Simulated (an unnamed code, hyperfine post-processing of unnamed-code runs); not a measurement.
# Li2CoP2O7: isotropic lines and sites in a paramagnetic 7Li spectrum

Calculated values: DFT, PBEsol+U, plane-wave PAW, default files (PAW set soft_2), collinear spin, scalar-relativistic (unnamed code), contact and point-dipole shifts scaled to 298 K with Θ = 0 K (a pure Curie law); spin-only moments, above the ordering temperature.

```cif
data_structure
_symmetry_space_group_name_H-M 'P 1'
_symmetry_Int_Tables_number 1
_cell_length_a 7.7732
_cell_length_b 7.7732
_cell_length_c 7.9044
_cell_angle_alpha 115.656
_cell_angle_beta 115.656
_cell_angle_gamma 42.259
_cell_volume 284.49
loop_
_atom_site_label
_atom_site_type_symbol
_atom_site_fract_x
_atom_site_fract_y
_atom_site_fract_z
_atom_site_occupancy
Co1 Co 0.00000 0.00000 0.00000 1
Co2 Co 0.00000 0.00000 0.50000 1
P3 P 0.75855 0.46316 0.86604 1
P4 P 0.46316 0.75855 0.36604 1
P5 P 0.53684 0.24145 0.63396 1
P6 P 0.24145 0.53684 0.13396 1
O7 O 0.51061 0.48939 0.75000 1
O8 O 0.48939 0.51061 0.25000 1
O9 O 0.95426 0.27543 0.72879 1
O10 O 0.65099 0.73577 0.92524 1
O11 O 0.34003 0.87584 0.53896 1
O12 O 0.27543 0.95426 0.22879 1
O13 O 0.73577 0.65099 0.42524 1
O14 O 0.87584 0.34003 0.03896 1
O15 O 0.12416 0.65997 0.96104 1
O16 O 0.26423 0.34901 0.57476 1
O17 O 0.72457 0.04574 0.77121 1
O18 O 0.65997 0.12416 0.46104 1
O19 O 0.34901 0.26423 0.07476 1
O20 O 0.04574 0.72457 0.27121 1
Li21 Li 0.35688 0.05598 0.81485 1
Li22 Li 0.94402 0.64312 0.68515 1
Li23 Li 0.05598 0.35688 0.31485 1
Li24 Li 0.64312 0.94402 0.18515 1
```

7Li MAS at 4.7 T (77.8 MHz), 20 kHz, 298 K; contact and dipolar shift alone, no orbital or quadrupolar part; lines under 1.5 % of the strongest are left out. Lines of the NMR spectrum (strongest = 100):

| position (ppm) | intensity |
| --- | --- |
| -737.6 | 4.3 |
| -480.5 | 27 |
| -223.3 | 100 |
| 33.8 | 64 |
| 291.0 | 34 |
| 548.1 | 40 |
| 805.3 | 12 |
| 1062.4 | 3.8 |

**Question.** Which lines are isotropic ones rather than spinning sidebands, and which Li atoms give them?

Sidebands are spaced by 257 ppm (the spinning rate over the resonance of 77.8 MHz). An isotropic line need not be the tallest: it is the area-weighted centre of its own family of sidebands, and the one that stays put when the rate is changed. Isotropic shifts: 34 ppm for atom 21 and the 3 atoms equivalent to it (1 Co through links of 93 to 98° (2)), reduced anisotropy 854 ppm.

The run (unnamed code, SCF and fields at the nuclei, PBEsol+U, spin-polarised, Li2CoP2O7, 24 atoms, k-mesh 5×5×3, cutoff 420 eV) took 5.9 min on 4 threads of Arm Neoverse V1, shared host.

[Logs are printed without paths, hosts, clocks, repeated set-up lines and the standing remarks that a program may print on its own settings, such as how far it seeks lower states.]

[Hosts, paths, dates, database ids (printed as entryN), source tags and the programs' standing remarks are cut or masked in the printed files.]
